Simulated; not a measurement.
In doubt: the elements are of a kind flagged for part-filled d or f shells, though by formal charges that shell is empty here, so the flag may not apply.

Rows from a G0W0 calculation on VAg3O4 (C2/c) (G0W0 on LDA, plane waves, PAW; 2×2×2 mesh, 452 empty bands, screening to 90 eV), in eV. Spin-orbit coupling is left out.

```
row      Σx     Σc     Vxc     Z
  A  -14.62  -4.30  -19.96  0.73
  B  -16.75  -6.10  -24.26  0.69
  C  -30.29   4.36  -25.82  0.71
  D  -18.22  -2.31  -21.24  0.75
  E  -30.89   4.24  -26.59  0.71
  F  -16.91  -6.02  -24.30  0.68
```

**Question.** Which rows are filled states and which are empty ones, and how can one tell?

Filled: C and E. Empty: A, B, D and F. The sign of Σc tells: for a filled state bare exchange, which holds its interaction with itself, lies below Vxc (Σx − Vxc is -4.3 eV or lower here) and screening gives part back as a positive Σc. For an empty state Σx lies above Vxc (+3.0 eV or more) and the Coulomb hole leaves Σc negative.

Cost of the run (G0W0, LDA, VAg3O4, 16 atoms, k-mesh 2×2×2, cutoff 420 eV, 452 empty bands, screening cutoff 90 eV, contour deformation): 5 s of wall time on 1 × NVIDIA GB200 (shared by up to 2 runs) with 24 threads of Arm Neoverse V2, shared host.

[Paths, hosts, dates, memory and timing lines, banners, echoed tables and standing remarks are left out of the program output.]

[Logs are printed without paths, hosts, clocks, repeated set-up lines and the standing remarks that a program may print on its own settings, such as how far it seeks lower states.]

[Runs of the session that timed out or met a known fault of the program may be left out.]

[Cells called generated may have been cut or substituted from an entry of the Crystallography Open Database or the Materials Project.]

[Hosts, paths, dates, database ids (printed as entryN), source tags and the programs' standing remarks are cut or masked in the printed files.]
